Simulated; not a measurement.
**The substitutional impurity Cl_C in CaC2 (C2/c) at charge −1**

Wanted: the geometry of Cl_C at charge −1 in CaC2 (C2/c), and the states that it brings. We take a cell of 48 host atoms with 1 C taken out and 1 Cl put in.

Method: plane-wave PAW DFT, PBEsol, LDA and r2SCAN; relaxation and single points of a defect supercell at fixed charge in a uniform background.

### 1. The structure

The cell holds 48 atoms: 16 Ca, 31 C and 1 Cl. Its edges and angles: a = 11.777 Å, b = 9.273 Å, c = 11.777 Å, α = 104.5°, β = 139.4°, γ = 93.2°. It derives from CaC2 (space group C2/c). Nearest the centre at fractional (0.461, 0.673, 0.573): Cl20 at 0.00 Å, C44 at 1.26 Å, Ca8 at 2.54 Å, Ca6 at 2.61 Å, Ca4 at 2.74 Å, Ca11 at 2.81 Å, Ca10 at 3.07 Å, C48 at 3.30 Å. The cell carries charge −1.

The host's dielectric constants go in as inputs: principal values (3.78, 4.25, 4.30) for the electrons alone, principal values (8.72, 9.07, 9.94) with the ions, computed on the host (DFPT, PBEsol).

The cell's shortest repeat is 8.2 Å.

### 2. Relaxation, PBEsol

Each atom starts 0.08 Å or so off its site in a random direction. Forces are taken at the zone centre alone. The cell holds 1 electron more than the neutral one, with a uniform background that keeps it neutral on the whole.

A first try with fixed occupations did not converge (100 cycles in all, 22 s). This run has a Fermi–Dirac width of 0.01 eV.

The input, qm1.relax_smeared/input.yaml:

```yaml
crystal:
  lattice:
    - [-8.61654781, 4.08413079, 6.91167668]
    - [4.42274281, -4.08413079, 7.05344166]
    - [8.61654781, 4.08413079, -6.91167668]
  atoms:
    - { symbol: Ca, position: [0.03900783, 0.125, 0.41400783] }
    - { symbol: Ca, position: [0.03900783, 0.625, 0.91400783] }
    - { symbol: Ca, position: [0.28900783, 0.375, 0.91400783] }
    - { symbol: Ca, position: [0.28900783, 0.875, 0.41400783] }
    - { symbol: Ca, position: [0.53900783, 0.125, 0.91400783] }
    - { symbol: Ca, position: [0.53900783, 0.625, 0.41400783] }
    - { symbol: Ca, position: [0.78900783, 0.375, 0.41400783] }
    - { symbol: Ca, position: [0.78900783, 0.875, 0.91400783] }
    - { symbol: Ca, position: [0.21099217, 0.125, 0.08599217] }
    - { symbol: Ca, position: [0.21099217, 0.625, 0.58599217] }
    - { symbol: Ca, position: [0.46099217, 0.375, 0.58599217] }
    - { symbol: Ca, position: [0.46099217, 0.875, 0.08599217] }
    - { symbol: Ca, position: [0.71099217, 0.125, 0.58599217] }
    - { symbol: Ca, position: [0.71099217, 0.625, 0.08599217] }
    - { symbol: Ca, position: [0.96099217, 0.375, 0.08599217] }
    - { symbol: Ca, position: [0.96099217, 0.875, 0.58599217] }
    - { symbol: C, position: [0.21053537, 0.42292392, 0.07269635] }
    - { symbol: C, position: [0.21053537, 0.92292392, 0.57269635] }
    - { symbol: C, position: [0.46053537, 0.17292392, 0.07269635] }
    - { symbol: C, position: [0.46053537, 0.67292392, 0.57269635] }
    - { symbol: C, position: [0.71053537, 0.42292392, 0.57269635] }
    - { symbol: C, position: [0.71053537, 0.92292392, 0.07269635] }
    - { symbol: C, position: [0.96053537, 0.17292392, 0.57269635] }
    - { symbol: C, position: [0.96053537, 0.67292392, 0.07269635] }
    - { symbol: C, position: [0.14977243, 0.07707608, 0.28761145] }
    - { symbol: C, position: [0.14977243, 0.57707608, 0.78761145] }
    - { symbol: C, position: [0.39977243, 0.32707608, 0.78761145] }
    - { symbol: C, position: [0.39977243, 0.82707608, 0.28761145] }
    - { symbol: C, position: [0.64977243, 0.07707608, 0.78761145] }
    - { symbol: C, position: [0.64977243, 0.57707608, 0.28761145] }
    - { symbol: C, position: [0.89977243, 0.32707608, 0.28761145] }
    - { symbol: C, position: [0.89977243, 0.82707608, 0.78761145] }
    - { symbol: C, position: [0.10022757, 0.17292392, 0.21238855] }
    - { symbol: C, position: [0.10022757, 0.67292392, 0.71238855] }
    - { symbol: C, position: [0.35022757, 0.42292392, 0.71238855] }
    - { symbol: C, position: [0.35022757, 0.92292392, 0.21238855] }
    - { symbol: C, position: [0.60022757, 0.17292392, 0.71238855] }
    - { symbol: C, position: [0.60022757, 0.67292392, 0.21238855] }
    - { symbol: C, position: [0.85022757, 0.42292392, 0.21238855] }
    - { symbol: C, position: [0.85022757, 0.92292392, 0.71238855] }
    - { symbol: C, position: [0.03946463, 0.32707608, 0.92730365] }
    - { symbol: C, position: [0.03946463, 0.82707608, 0.42730365] }
    - { symbol: C, position: [0.28946463, 0.07707608, 0.92730365] }
    - { symbol: C, position: [0.28946463, 0.57707608, 0.42730365] }
    - { symbol: C, position: [0.53946463, 0.32707608, 0.42730365] }
    - { symbol: C, position: [0.53946463, 0.82707608, 0.92730365] }
    - { symbol: C, position: [0.78946463, 0.07707608, 0.42730365] }
    - { symbol: C, position: [0.78946463, 0.57707608, 0.92730365] }
  supercell: [1, 1, 1]
  defects: [{ substitution: { at: 19, symbol: Cl } }]
total_charge: -1
basis:
  ecutwfc: 420
  xc_grid: 2
hamiltonian:
  xc: pbesol
kpoints:
  mp_grid: { grid: [1, 1, 1] }
scf:
  occupations: { method: fermi_dirac, width: 0.01 }
  max_iter: 100
output:
  forces: true
  charged_corrections:
    epsilon: [[3.83, 0.0, 0.14], [0.0, 4.3, 0.0], [0.14, 0.0, 4.2]]
    static_epsilon: [[9.28, 0.0, -0.37], [0.0, 8.72, 0.0], [-0.37, 0.0, 9.73]]
relax:
  f_tol: 0.02
  max_steps: 80
  random_displacement: { amplitude: 0.08, seed: 5046 }
checkpoint:
  write: "../qm1.relax_smeared.run"
  compress: false
  write_wavefunctions: true
  write_every: 100000
```

Command:

```bash
dft run input.yaml --threads 2 --pin off --max-ram 3768MiB --backend cpu --events-out ev --progress --plain --runs-dir out
```

Numbers of over 12 decimals in the logs are rounded to 6 here.

The program printed:

```text
[... repeated set-up lines and file paths are left out, and long positions are rounded to six places ...]
Engine: dft, x86_64-unknown-linux-gnu
Pseudopotentials: kind: paw
Pseudopotential: Ca, paw, valence charge 10, recommended cutoff 420 eV (normal), Ca.paw
Pseudopotential: C, paw, valence charge 4, recommended cutoff 420 eV (normal), C.paw
Pseudopotential: Cl, paw, valence charge 7, recommended cutoff 420 eV (normal), Cl.paw
Functional definition: PBEsol
  exchange = pbesol_x
  correlation = pbesol_c
Crystal: 48 atoms, lattice volume = 746.129 Å³
Basis set: ecut = 420 eV, 14601 PW (Γ), exchange–correlation on 160×128×160 points (8 copies of the dense FFT grid, shifted against one another)
Bands: 194, of which v1, the nominal top of the filled ones, is band 146 counted from 1 (145 counted from 0)
Symmetry: 1 space group operations
k-points: 1
Non-local potential: Ca, projectors of the file, l = 0: 3, l = 1: 2, l = 2: 2
Non-local potential: C, projectors of the file, l = 0: 2, l = 1: 2, l = 2: 1
Non-local potential: Cl, projectors of the file, l = 0: 2, l = 1: 2, l = 2: 2
PAW form: soft (Blöchl's): semilocal exchange-correlation on the pseudo side does not see the compensation charge
PAW frozen core: Ca, regenerated for the run's functional, and the local potential with it (the file was generated under x = pbe(κ = 0.804, μ = 0.219515), c = pbe(β = 0.066725))
PAW frozen core: C, regenerated for the run's functional, and the local potential with it (the file was generated under x = pbe(κ = 0.804, μ = 0.219515), c = pbe(β = 0.066725))
PAW frozen core: Cl, regenerated for the run's functional, and the local potential with it (the file was generated under x = pbe(κ = 0.804, μ = 0.219515), c = pbe(β = 0.066725))
PAW one-centre angular grid: Ca, 110 points (default); XC on 64 Gauss nodes
PAW one-centre angular grid: C, 110 points (default); XC on 64 Gauss nodes
PAW one-centre angular grid: Cl, 110 points (default); XC on 64 Gauss nodes
Initial density: superposition of atomic densities (neutral atoms scaled as one to the charged cell's electrons: chi_scale 0, normalization atom), corrected by the library's trained network
Initial wavefunctions: pseudopotential atomic-orbital guess
Functional: x = pbesol(κ = 0.804, μ = 0.123457), c = pbesol(β = 0.046)
SCF iter   1: F=—  HF=-37388.073114 eV  |F-HF|=—  |Δ(HF+E_count)|=         —  Δρ=1.38e-2  dr2=3.20e0  ethr=1.77e-3  ⟨swp⟩=7.0  Hψ=915  notcnv=0  defer=23
preconditioner: auto → Resta (q_TF=auto, 2.333 Å⁻¹)  ε∞=3.2  [insulator: Δε(μ)=0.568 eV  Ē_g=14.718 eV  σ=0.010 eV  W_gap=1.00  n_scr=162 (ndim 8)  ℏωp=21.8 eV  f_vac=0.000  D(μ)=0.00/eV (n_scr^D=0)  ε∞_Penn≈3.2]
SCF iter   2: F=—  HF=-37387.453020 eV  |F-HF|=—  |Δ(HF+E_count)|=   6.20e-1  Δρ=6.37e-3  dr2=7.43e-1  ethr=1.10e-3  ⟨swp⟩=2.0  Hψ=296  notcnv=0  defer=42
SCF iter   3: F=—  HF=-37387.453844 eV  |F-HF|=—  |Δ(HF+E_count)|=   8.24e-4  Δρ=5.64e-3  dr2=5.54e-1  ethr=2.55e-4  ⟨swp⟩=1.0  Hψ=224  notcnv=0  defer=42
SCF iter   4: F=—  HF=-37387.539057 eV  |F-HF|=—  |Δ(HF+E_count)|=   8.52e-2  Δρ=1.65e-2  dr2=6.88e0  ethr=1.90e-4  ⟨swp⟩=2.0  Hψ=224  notcnv=0  defer=42  recentre
SCF iter   5: F=—  HF=-37387.407570 eV  |F-HF|=—  |Δ(HF+E_count)|=   1.31e-1  Δρ=3.52e-3  dr2=2.45e-1  ethr=1.90e-4  ⟨swp⟩=1.0  Hψ=224  notcnv=0  defer=42
SCF iter   6: F=—  HF=-37387.399961 eV  |F-HF|=—  |Δ(HF+E_count)|=   7.61e-3  Δρ=1.70e-3  dr2=7.35e-2  ethr=8.41e-5  ⟨swp⟩=1.0  Hψ=152  notcnv=0  defer=42
SCF iter   7: F=—  HF=-37387.398504 eV  |F-HF|=—  |Δ(HF+E_count)|=   1.46e-3  Δρ=8.56e-4  dr2=1.52e-2  ethr=2.52e-5  ⟨swp⟩=1.0  Hψ=152  notcnv=0  defer=42
SCF iter   8: F=—  HF=-37387.398365 eV  |F-HF|=—  |Δ(HF+E_count)|=   1.39e-4  Δρ=5.57e-4  dr2=7.78e-3  ethr=5.20e-6  ⟨swp⟩=1.0  Hψ=152  notcnv=0  defer=42
SCF iter   9: F=—  HF=-37387.398089 eV  |F-HF|=—  |Δ(HF+E_count)|=   2.76e-4  Δρ=6.17e-5  dr2=5.33e-5  ethr=2.67e-6  ⟨swp⟩=1.0  Hψ=152  notcnv=0  defer=42
SCF iter  10: F=—  HF=-37387.398073 eV  |F-HF|=—  |Δ(HF+E_count)|=   1.51e-5  Δρ=2.72e-5  dr2=1.44e-5  ethr=1.83e-8  ⟨swp⟩=2.0  Hψ=282  notcnv=0  defer=42
SCF iter  11: F=-37387.398066 eV  HF=-37387.398073 eV  |F-HF|=6.86e-6  |Δ(HF+E_count)|=   4.72e-7  Δρ=1.80e-5  dr2=7.56e-6  ethr=3.42e-9  ⟨swp⟩=3.0  Hψ=475  notcnv=0
SCF 1 converged in 11 iterations: F = -37387.398066 eV  dr2 = 7.56e-6
  greatest PAW one-centre occupation: 0.996 electrons in one spin orbital (limit 2), on the Ca atom at site 15 (counted from 0), in its partial waves of l = 0
relax step   1: F+E_penalty+E_count = -37387.39806617 eV  Δ(F+E_penalty+E_count) = +0.000e0 eV  max|allowed force component| = 2.928e1 eV/Å  Δτ_max = 0.0000 Å  (11 SCF iters, dr2 threshold 1.00e-5 eV, accepted)
[... the SCF cycles and remarks between the steps are left out from here to the last step ...]
relax step   2: F+E_penalty+E_count = -37394.94390093 eV  Δ(F+E_penalty+E_count) = -7.546e0 eV  max|allowed force component| = 1.115e1 eV/Å  Δτ_max = 0.1947 Å  (10 SCF iters, dr2 threshold 1.00e-4 eV, accepted)
relax step   3: F+E_penalty+E_count = -37396.63988089 eV  Δ(F+E_penalty+E_count) = -1.696e0 eV  max|allowed force component| = 3.785e0 eV/Å  Δτ_max = 0.1950 Å  (7 SCF iters, dr2 threshold 1.00e-4 eV, accepted)
relax step   4: F+E_penalty+E_count = -37397.03148191 eV  Δ(F+E_penalty+E_count) = -3.916e-1 eV  max|allowed force component| = 1.029e0 eV/Å  Δτ_max = 0.1811 Å  (6 SCF iters, dr2 threshold 1.00e-4 eV, accepted)
relax step   5: F+E_penalty+E_count = -37397.11376027 eV  Δ(F+E_penalty+E_count) = -8.228e-2 eV  max|allowed force component| = 5.581e-1 eV/Å  Δτ_max = 0.2000 Å  (6 SCF iters, dr2 threshold 7.84e-5 eV, accepted)
relax step   6: F+E_penalty+E_count = -37397.20696155 eV  Δ(F+E_penalty+E_count) = -9.320e-2 eV  max|allowed force component| = 2.737e-1 eV/Å  Δτ_max = 0.2000 Å  (6 SCF iters, dr2 threshold 2.30e-5 eV, accepted)
relax step   7: F+E_penalty+E_count = -37397.21082073 eV  Δ(F+E_penalty+E_count) = -3.859e-3 eV  max|allowed force component| = 3.165e-1 eV/Å  Δτ_max = 0.2000 Å  (6 SCF iters, dr2 threshold 1.80e-5 eV, accepted)
relax step   8: F+E_penalty+E_count = -37397.24333039 eV  Δ(F+E_penalty+E_count) = -3.251e-2 eV  max|allowed force component| = 1.570e-1 eV/Å  Δτ_max = 0.0772 Å  (6 SCF iters, dr2 threshold 2.41e-5 eV, accepted)
relax step   9: F+E_penalty+E_count = -37397.24537200 eV  Δ(F+E_penalty+E_count) = -2.042e-3 eV  max|allowed force component| = 2.823e-2 eV/Å  Δτ_max = 0.0120 Å  (6 SCF iters, dr2 threshold 6.06e-6 eV, accepted)
relax step  10: F+E_penalty+E_count = -37397.24452640 eV  Δ(F+E_penalty+E_count) = +8.456e-4 eV  max|allowed force component| = 6.950e-2 eV/Å  Δτ_max = 0.0284 Å  (6 SCF iters, rejected (line search))
SCF iter   1: F=—  HF=-37397.248596 eV  |F-HF|=—  |Δ(HF+E_count)|=         —  Δρ=1.08e-3  dr2=9.90e-3  ethr=3.44e-5  ⟨swp⟩=6.0  Hψ=485  notcnv=0  defer=42
SCF iter   2: F=—  HF=-37397.246339 eV  |F-HF|=—  |Δ(HF+E_count)|=   2.26e-3  Δρ=4.96e-4  dr2=1.32e-3  ethr=3.39e-6  ⟨swp⟩=2.0  Hψ=296  notcnv=0  defer=42
SCF iter   3: F=—  HF=-37397.246002 eV  |F-HF|=—  |Δ(HF+E_count)|=   3.37e-4  Δρ=1.06e-4  dr2=5.43e-5  ethr=4.51e-7  ⟨swp⟩=2.0  Hψ=234  notcnv=0  defer=42
SCF iter   4: F=—  HF=-37397.245855 eV  |F-HF|=—  |Δ(HF+E_count)|=   1.47e-4  Δρ=1.67e-5  dr2=1.83e-6  ethr=1.86e-8  ⟨swp⟩=2.0  Hψ=282  notcnv=0  defer=42
SCF iter   5: F=—  HF=-37397.245855 eV  |F-HF|=—  |Δ(HF+E_count)|=   3.81e-7  Δρ=4.01e-6  dr2=1.25e-7  ethr=6.27e-10  ⟨swp⟩=2.0  Hψ=237  notcnv=0  defer=42
SCF iter   6: F=-37397.245855 eV  HF=-37397.245855 eV  |F-HF|=1.82e-10  |Δ(HF+E_count)|=   3.58e-8  Δρ=9.31e-7  dr2=6.98e-9  ethr=3.42e-11  ⟨swp⟩=4.0  Hψ=541  notcnv=0
SCF 11 converged in 6 iterations: F = -37397.245855 eV  dr2 = 6.98e-9
relax step  11: F+E_penalty+E_count = -37397.24585542 eV  Δ(F+E_penalty+E_count) = -4.834e-4 eV  max|allowed force component| = 9.299e-3 eV/Å  Δτ_max = 0.0099 Å  (6 SCF iters, accepted)
NSCF: frozen V_eff on 1 k-points
the band table was solved once a step of the walk had ended and its energy, with any forces and stress, was formed, with the checks that follow a solve (899 applications of the Hamiltonian). They found nothing against the state; [...]
SCF converged after 6 iterations
Free energy (F): -37397.245855 eV
Harris-Foulkes:  -37397.245855 eV  (|F-HF|=1.82e-10)
Internal energy: -37397.245855 eV  (E = F + TS)
E sigma→0 (E₀):  -37397.245855 eV
Fermi energy:    6.586332 eV
--- Per-component energies (eV) ---
  E_band       = -2313.255059
  E_kinetic    = 7299.116895
  E_local      = -15127.820026  (includes V_loc(G=0)·N_el)
  E_nonlocal   = 1936.130030
  E_hartree    = 4735.882555
  E_xc         = -3742.930224
  E_vxc        = -4664.115662  (∫ρ·V_xc dr)
  E_paw        = -16973.991336  (= ΣΔE_a)
  E_vpaw       = -1228.331489  (= ΣTr[D̂ρ^β])
  E_aug_tail   = 0.000214  (compensation charges beyond the density's cutoff)
  E_ewald      = -15526.267219
  E_core_change = 2.633257  (= ΣΔE_core)
  E_smearing   = -0.000000  (= −TS)
  E_closure    = -0.000000  (closes the sum)
  E_deformation_potential = -14.669685  (in the stress; not in F)
  Σ components = -37397.245855   (vs F -37397.245855, Δ=0.00e0)
--- Forces (eV/Å), atoms counted from 1 ---
  atom   1  Ca     0.00166626    -0.00103551    -0.00052332
  atom   2  Ca    -0.00001451    -0.00037254     0.00123254
  [... 1 atom left out ...]
  atom   4  Ca    -0.00023200     0.00111719     0.00063626
  [... 1 atom left out ...]
  atom   6  Ca     0.00190074     0.00000083    -0.00010295
  [... 1 atom left out ...]
  atom   8  Ca     0.00139396     0.00029250    -0.00099192
  [... 1 atom left out ...]
  atom  10  Ca     0.00034432     0.00171059     0.00325392
  atom  11  Ca     0.00030858     0.00002758     0.00012133
  [... 8 atoms left out ...]
  atom  20  Cl     0.00388996     0.00718630     0.00202416
  [... 8 atoms left out ...]
  atom  29  C      0.00196472    -0.00168633     0.00065542
  [... 14 atoms left out ...]
  atom  44  C     -0.00214229    -0.00929884    -0.00634856
  [... 1 atom left out ...]
  atom  46  C     -0.00038545     0.00069027     0.00032952
  [... 1 atom left out ...]
  atom  48  C     -0.00053113     0.00144440     0.00083717
  max |Σ_I F_I| component: 5.92e-5 eV/Å
--- Charged-cell corrections in eV (Makov–Payne, q = -1.000 e, ε = [[9.280, 0.000, -0.370], [0.000, 8.720, 0.000], [-0.370, 0.000, 9.730]]) ---
  F (periodic)     = -37397.245855  (uncorrected; the corrections below are reported, never added to it)
  E_corr1          = +0.240579  (monopole, q²α_M/2ε̄L, of the cell on which ε is isotropic)
  F Makov-Payne    = -37397.005277  (F + E_corr1; no measured alignment; for a localised charge, not one spread in a band: unchecked)
  no potential alignment in this run, which stands beside a crystal: run the host's input off dft write-host-input, and read the two finished runs by dft place-levels (neither reads a slab, a wire or a sheet, whose cell leaves a vacuum)
--- Band table (eV) ---
  k-point 0: bands = ["-33.5217", "-33.4972", "-33.4735", "-33.4585", [... 186 left out ...] "11.4914", "11.5201", "11.6036", "11.6104"]
--- Relaxed structure (11 steps of the walk, 10 accepted, 0 SCFs on fresh bases) ---
  F+E_penalty+E_count = -37397.24585542 eV   max|allowed force component| = 9.299e-3 eV/Å
  atoms:
    - { symbol: Ca, position: [0.046848, 0.130581, 0.420780] }
    - { symbol: Ca, position: [0.034763, 0.621730, 0.915688] }
    [... 1 atom left out ...]
    - { symbol: Ca, position: [0.291216, 0.874380, 0.417823] }
    [... 1 atom left out ...]
    - { symbol: Ca, position: [0.510912, 0.610153, 0.397408] }
    [... 1 atom left out ...]
    - { symbol: Ca, position: [0.838055, 0.901744, 0.961746] }
    [... 1 atom left out ...]
    - { symbol: Ca, position: [0.209350, 0.624927, 0.572405] }
    - { symbol: Ca, position: [0.467551, 0.369365, 0.589073] }
    [... 8 atoms left out ...]
    - { symbol: Cl, position: [0.499985, 0.686158, 0.630895] }
    [... 8 atoms left out ...]
    - { symbol: C, position: [0.666655, 0.077673, 0.800055] }
    [... 14 atoms left out ...]
    - { symbol: C, position: [0.267795, 0.567483, 0.385207] }
    [... 1 atom left out ...]
    - { symbol: C, position: [0.544514, 0.835890, 0.933460] }
    [... 1 atom left out ...]
    - { symbol: C, position: [0.796365, 0.574332, 0.926706] }
```

The job ended after 45 s (2 threads of Intel Xeon Platinum 8488C (Sapphire Rapids), shared host; peak memory 0.9 GiB).

Relaxation path:

```
step  energy less that of the first step (eV)  largest force component (eV/Å)
   1                                   0.0000                         29.2827
   2                                  -7.5458                         11.1541
   3                                  -9.2418                          3.7849
   4                                  -9.6334                          1.0293
   5                                  -9.7157                          0.5581
   6                                  -9.8089                          0.2737
   7                                  -9.8128                          0.3165
   8                                  -9.8453                          0.1570
   9                                  -9.8473                          0.0282
  10                                  -9.8465                          0.0695
  11                                  -9.8478                          0.0093
```

Relaxation step 10 was tried and not accepted.

The atoms that moved most (Å, from the sites as typed, ahead of the random displacement, the mean shift of all atoms taken out):

```
atom      dx      dy      dz  length
Cl20   0.224   0.346  -0.041   0.414
 Ca8   0.111   0.288   0.193   0.364
 C44  -0.215  -0.220   0.069   0.315
 Ca6   0.037  -0.120  -0.189   0.227
 C41  -0.131  -0.107  -0.034   0.173
 C25   0.026   0.116   0.080   0.143
Ca10  -0.100  -0.060   0.077   0.140
 C17  -0.069  -0.102  -0.055   0.135
```

The largest force component ends at 0.0093 eV/Å, within the tolerance of 0.02 eV/Å. The energy fell by 9.85 eV, counted from the randomly displaced start.

Neighbours of Cl20 at the end:

```
atom  distance (Å)
 C44         1.765
 Ca8         2.586
 Ca6         2.766
Ca11         2.808
Ca10         2.919
 Ca4         2.947
 C48         3.022
 C46         3.083
```

[end of part 1 of 3]

[Logs are printed without paths, hosts, clocks, repeated set-up lines and the standing remarks that a program may print on its own settings, such as how far it seeks lower states.]

[Hosts, paths, dates, database ids (printed as entryN), source tags and the programs' standing remarks are cut or masked in the printed files.]

[A defect's name tells the site on which it was built; relaxed atoms can leave that site.]

[For some hosts the program warned that the k-mesh of the response run may be too coarse for force constants and the static dielectric constant; such warnings are not shown here.]
